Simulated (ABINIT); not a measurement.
# A GW chain in ABINIT: GaP (F-43m), part 3 of 3

Aim: the G0W0 gap of GaP (F-43m) on PBE, step by step.

ABINIT 10.8.3; PBE and many-body steps on it, plane waves. Known limits of the many-body steps: not at the basis limit; no spin-orbit coupling; coarse k mesh.

So far. Step 4 (Empty states on the mesh, 4×4×4 mesh, 84 bands): On this mesh the gap is 1.653 eV. Step 5 (Screening, 4×4×4 mesh, 78 bands, screening to 136.1 eV): Local fields lower ε∞ by 8 %. On a Γ-centred mesh this coarse the value itself is usually too large, while a short band sum pulls it down.

## (6) Self-energy, 4×4×4 mesh, 78 bands, screening to 136.1 eV

The self-energy is evaluated for the states that the input lists, and the levels follow from it, in one-shot runs by the linearised quasiparticle equation.

This step: G0W0 on PBE, plane waves, norm-conserving pseudopotentials.

run.abi

```
acell 3*1.0 Angstrom
rprim 
  0.000000000000 2.725250000000 2.725250000000
  2.725250000000 0.000000000000 2.725250000000
  2.725250000000 2.725250000000 0.000000000000
ntypat 2
znucl 31 15
natom 2
typat 1 2
xred 
  0.000000000000 0.000000000000 0.000000000000
  0.250000000000 0.250000000000 0.250000000000
pp_dirpath "pseudos"
pseudos "Ga.upf, P.upf"
ecut 45
ngkpt 4 4 4
nshiftk 1
shiftk 0 0 0
kptopt 1
chksymbreak 0
istwfk *1
occopt 1
irdwfk 1
optdriver 4
nband 78
gwcalctyp 0
ecutsigx 45
symsigma 1
nkptgw 2
kptgw 
  0.0000000000 0.0000000000 0.0000000000
  0.5000000000 0.5000000000 0.0000000000
bdgw 
  11 17
  12 15
ecuteps 5
irdscr 1
ppmodel 1
indata_prefix "in"
outdata_prefix "out"
tmpdata_prefix "tmp"
```

Started as:

```
OMP_NUM_THREADS=1 mpirun -n 4 abinit run.abi > log
```

Numbers of over 12 decimals in the logs are rounded to 6 here.

Log:

```text
.Version 10.8.3 of ABINIT. v10.8.2 released Aug 2026.

 Symmetries : space group F-4 3 m (#216); Bravais cF (face-center cubic)
[... echo of the input left out ...]
== DATASET  1 ==================================================================
-   mpi_nproc: 4, omp_nthreads: 1 (-1 if OMP is not activated)

--- !DatasetInfo
iteration_state: {dtset: 1, }
dimensions: {natom: 2, nkpt: 8, mband: 78, nsppol: 1, nspinor: 1, nspden: 1, mpw: 3972, }
cutoff_energies: {ecut:  45.0, pawecutdg:  -1.0, }
electrons: {nelect:   2.60000000E+01, charge:   0.00000000E+00, occopt:   1.00000000E+00, tsmear:   1.00000000E-02, }

 SIGMA: Calculation of the GW corrections

 Based on a program developped by R.W. Godby, V. Olevano, G. Onida, and L. Reining.
 Incorporated in ABINIT by V. Olevano, G.-M. Rignanese, and M. Torrent.
.Using double precision arithmetic ; gwpc =  8

[... cell and pseudopotentials left out ...]
--------------------------------------------------------------------------------

 ==== K-mesh for the wavefunctions ====
 Number of points in the irreducible wedge :     8
[... list of points left out ...]
 Together with 24 symmetry operations and time-reversal symmetry
 yields    64 points in the full Brillouin Zone.

 ==== Q-mesh for screening function ====
 Number of points in the irreducible wedge :     8
[... list of points left out ...]
 Together with 24 symmetry operations and time-reversal symmetry
 yields    64 points in the full Brillouin Zone.

 vcoul_init : cutoff-mode = AUXILIARY_FUNCTION
 q-points for optical limit:   1
     1)      0.000010    0.000020    0.000030
 setmesh: FFT mesh size selected  =    45x   45x   45
          total number of points  =        91125

 Number of electrons calculated from density =   26.0000; Expected =   26.0000
 average of density, n =  0.095176
 r_s =    1.3587
 omega_plasma =   29.7591 [eV]

 === KS Band Gaps ===
  >>>> For spin  1
   Minimum direct gap =   1.8094 [eV], located at k-point      :   0.0000  0.0000  0.0000
   Fundamental gap    =   1.6525 [eV], Top of valence bands at :   0.0000  0.0000  0.0000
                                       Bottom of conduction at :   0.5000  0.5000  0.0000
 SIGMA fundamental parameters:
 PLASMON POLE MODEL  1
 number of plane-waves for SigmaX                 3839
 number of plane-waves for SigmaC and W            137
 number of plane-waves for wavefunctions          3839
 number of bands                                    78
 number of independent spin polarizations            1
 number of spinorial components                      1
 number of k-points in IBZ                           8
 number of q-points in IBZ                           8
 number of symmetry operations                      24
 number of k-points in BZ                           64
 number of q-points in BZ                           64
 number of frequencies for dSigma/dE                 9
 frequency step for dSigma/dE [eV]                0.25
 number of omega for Sigma on real axis              0
 max omega for Sigma on real axis  [eV]           0.00
 zcut for avoiding poles [eV]                     0.10

 EPSILON^-1 parameters (SCR file):
 dimension of the eps^-1 matrix on file            137
 dimension of the eps^-1 matrix used               137
 number of plane-waves for wavefunctions          3839
 number of bands                                    78
 number of q-points in IBZ                           8
 number of frequencies                               2
 number of real frequencies                          1
 number of imag frequencies                          1

 matrix elements of self-energy operator (all in [eV])

 Perturbative Calculation

--- !SelfEnergy_ee
iteration_state: {dtset: 1, }
kpoint     : [   0.000,    0.000,    0.000, ]
spin       : 1
KS_gap     :    1.809
QP_gap     :    2.680
Delta_QP_KS:    0.871
data: !SigmaeeData |
     Band     E0 <VxcDFT>   SigX SigC(E0)      Z dSigC/dE  Sig(E)    E-E0       E
       11   5.227 -13.290 -15.271   1.339   0.784  -0.276 -13.793  -0.503   4.724
       12   5.227 -13.290 -15.271   1.339   0.784  -0.276 -13.793  -0.503   4.724
       13   5.227 -13.290 -15.271   1.339   0.784  -0.276 -13.793  -0.503   4.724
       14   7.037 -12.704  -8.093  -4.146   0.791  -0.264 -12.337   0.368   7.404
       15   9.112 -11.361  -6.717  -4.187   0.794  -0.259 -10.998   0.363   9.475
       16   9.112 -11.361  -6.717  -4.187   0.794  -0.259 -10.998   0.363   9.475
       17   9.112 -11.361  -6.717  -4.187   0.794  -0.259 -10.998   0.363   9.475

--- !SelfEnergy_ee
iteration_state: {dtset: 1, }
kpoint     : [   0.500,    0.500,    0.000, ]
spin       : 1
KS_gap     :    4.338
QP_gap     :    4.991
Delta_QP_KS:    0.654
data: !SigmaeeData |
     Band     E0 <VxcDFT>   SigX SigC(E0)      Z dSigC/dE  Sig(E)    E-E0       E
       12   2.542 -11.795 -14.741   2.127   0.775  -0.290 -12.430  -0.635   1.907
       13   2.542 -11.795 -14.741   2.127   0.775  -0.290 -12.430  -0.635   1.907
       14   6.880  -9.776  -5.923  -3.830   0.808  -0.237  -9.758   0.018   6.898
       15   7.048 -10.956  -6.909  -3.838   0.802  -0.247 -10.788   0.167   7.215

== END DATASET(S) ==============================================================
================================================================================

 -outvars: echo values of variables after computation  --------
           etotal      0.0000000000E+00
            nband          78
             nkpt           8
          spgroup         216
 [... the other variables as echoed above ...]

 Calculation completed.
```

Elapsed: 5.2 s, on 4 MPI ranks of Intel Xeon Platinum 8559C (Emerald Rapids), shared host; peak memory 0.71 GiB.

Numbers from this step:

| Property | Result |
| --- | --- |
| G0W0 gap on the points computed | 2.174 eV |
| starting gap on the mesh | 1.653 eV |
| k of the valence top | 0, 0, 0 |
| k of the conduction bottom | 0.5, 0.5, 0 |
| Z at the valence top | 0.784 |
| Z at the conduction bottom | 0.808 |
| least direct G0W0 gap on the computed points | 2.680 eV |

The gap on the mesh goes from 1.65 eV to 2.17 eV, a correction of +0.52 eV.

Limits: finite bands, cutoff and mesh; no spin-orbit coupling; coarse k mesh. v1 is the top filled band, c1 the lowest empty one. Levels before and after the correction, in eV, zero at the valence-band top of each column:

```csv
,conduction bottom,valence top
Kohn-Sham,1.65,0.00
G0W0,2.17,0.00
```

```csv
,level,energy (eV)
Kohn-Sham,Γ v3-v1,0.000
Kohn-Sham,Γ c1,1.809
Kohn-Sham,Γ c2-c4,3.885
Kohn-Sham,(0.5 0.5 0) v2-v1,-2.685
Kohn-Sham,(0.5 0.5 0) c1,1.653
Kohn-Sham,(0.5 0.5 0) c2,1.820
G0W0,Γ v3-v1,0.000
G0W0,Γ c1,2.680
G0W0,Γ c2-c4,4.751
G0W0,(0.5 0.5 0) v2-v1,-2.817
G0W0,(0.5 0.5 0) c1,2.174
G0W0,(0.5 0.5 0) c2,2.491
```

## (7) Where the time went

Times are wall times on 4 MPI ranks of Intel Xeon Platinum 8559C (Emerald Rapids), shared host, good to a factor of about two.

```csv
step,time,share,memory (GiB)
ground state,13 s,18 %,0.36
bands along the symmetry lines,17 s,24 %,0.35
empty states on the mesh,18 s,26 %,0.34
screening,17 s,24 %,0.81
self-energy,5.2 s,7 %,0.71
```

## (8) Summary of results

```yaml
pbe_gap: 1.59 eV, indirect
g0w0_gap_on_the_mesh: 2.17 eV
g0w0_gap_over_the_zone_rigid_shift: 2.11 eV
gw_settings: 4×4×4 mesh, 78 bands, screening to 136.1 eV, Godby-Needs plasmon pole
known_limits: not at the basis limit; no spin-orbit coupling; coarse k mesh
```

In words: G0W0 moves the gap on the mesh from 1.65 eV to 2.17 eV (+0.52 eV), with Z of 0.78 and 0.81 at the edges. The mesh misses the band edges by 0.06 eV in all; a rigid shift gives 2.11 eV for the zone. Local fields lower the RPA ε∞ on this mesh from 19.71 to 18.11; a Γ-centred mesh this coarse tends to raise both, most where the direct gap is narrow, while a short band sum lowers them. Only 2 of the mesh's irreducible points were corrected, so a valley elsewhere could overtake. Against experiment, by G0W0@PBE: the gap of 2.11 eV lies −0.14 eV from the measured 2.25 ± 0.04 eV (indirect, 300 K, on Si, 2020). The calculation has static nuclei and no excitons; a measured gap holds zero-point and thermal motion, which mostly lowers it. Bands and cutoff are finite, so the gap is not at the basis limit. The miss can reach some tenths of an eV and take either sign; the mesh is an error of its own. In the G0W0 run levels were corrected at 2 k points alone, so a gap called «on the mesh» is the least over those, and an edge elsewhere would be missed. A denser mesh or path gives a starting gap of 1.59 eV: the GW mesh misses a band edge, so its gaps are not the fundamental one. The 4×4×4 mesh is coarse for this cell, which bears on the long-range parts of exchange and screening. The many-body steps are scalar-relativistic: spin-orbit coupling is not in them.

[Paths, hosts, dates, memory and timing lines, banners, echoed tables and standing remarks are left out of the program output.]

[Logs are printed without paths, hosts, clocks, repeated set-up lines and the standing remarks that a program may print on its own settings, such as how far it seeks lower states.]

[Runs of the session that timed out or met a known fault of the program may be left out.]

[Hosts, paths, dates, database ids (printed as entryN), source tags and the programs' standing remarks are cut or masked in the printed files.]

[G0W0 gaps are taken among the corrected bands and points alone; a level outside them can change the order at an edge.]

[Where the unnamed code stands beside ABINIT at settings called matched, ABINIT's density can come from a denser mesh and the files from another edition; pairs whose starting gaps differed by over 0.03 eV were left out, so agreement reads better than it is.]
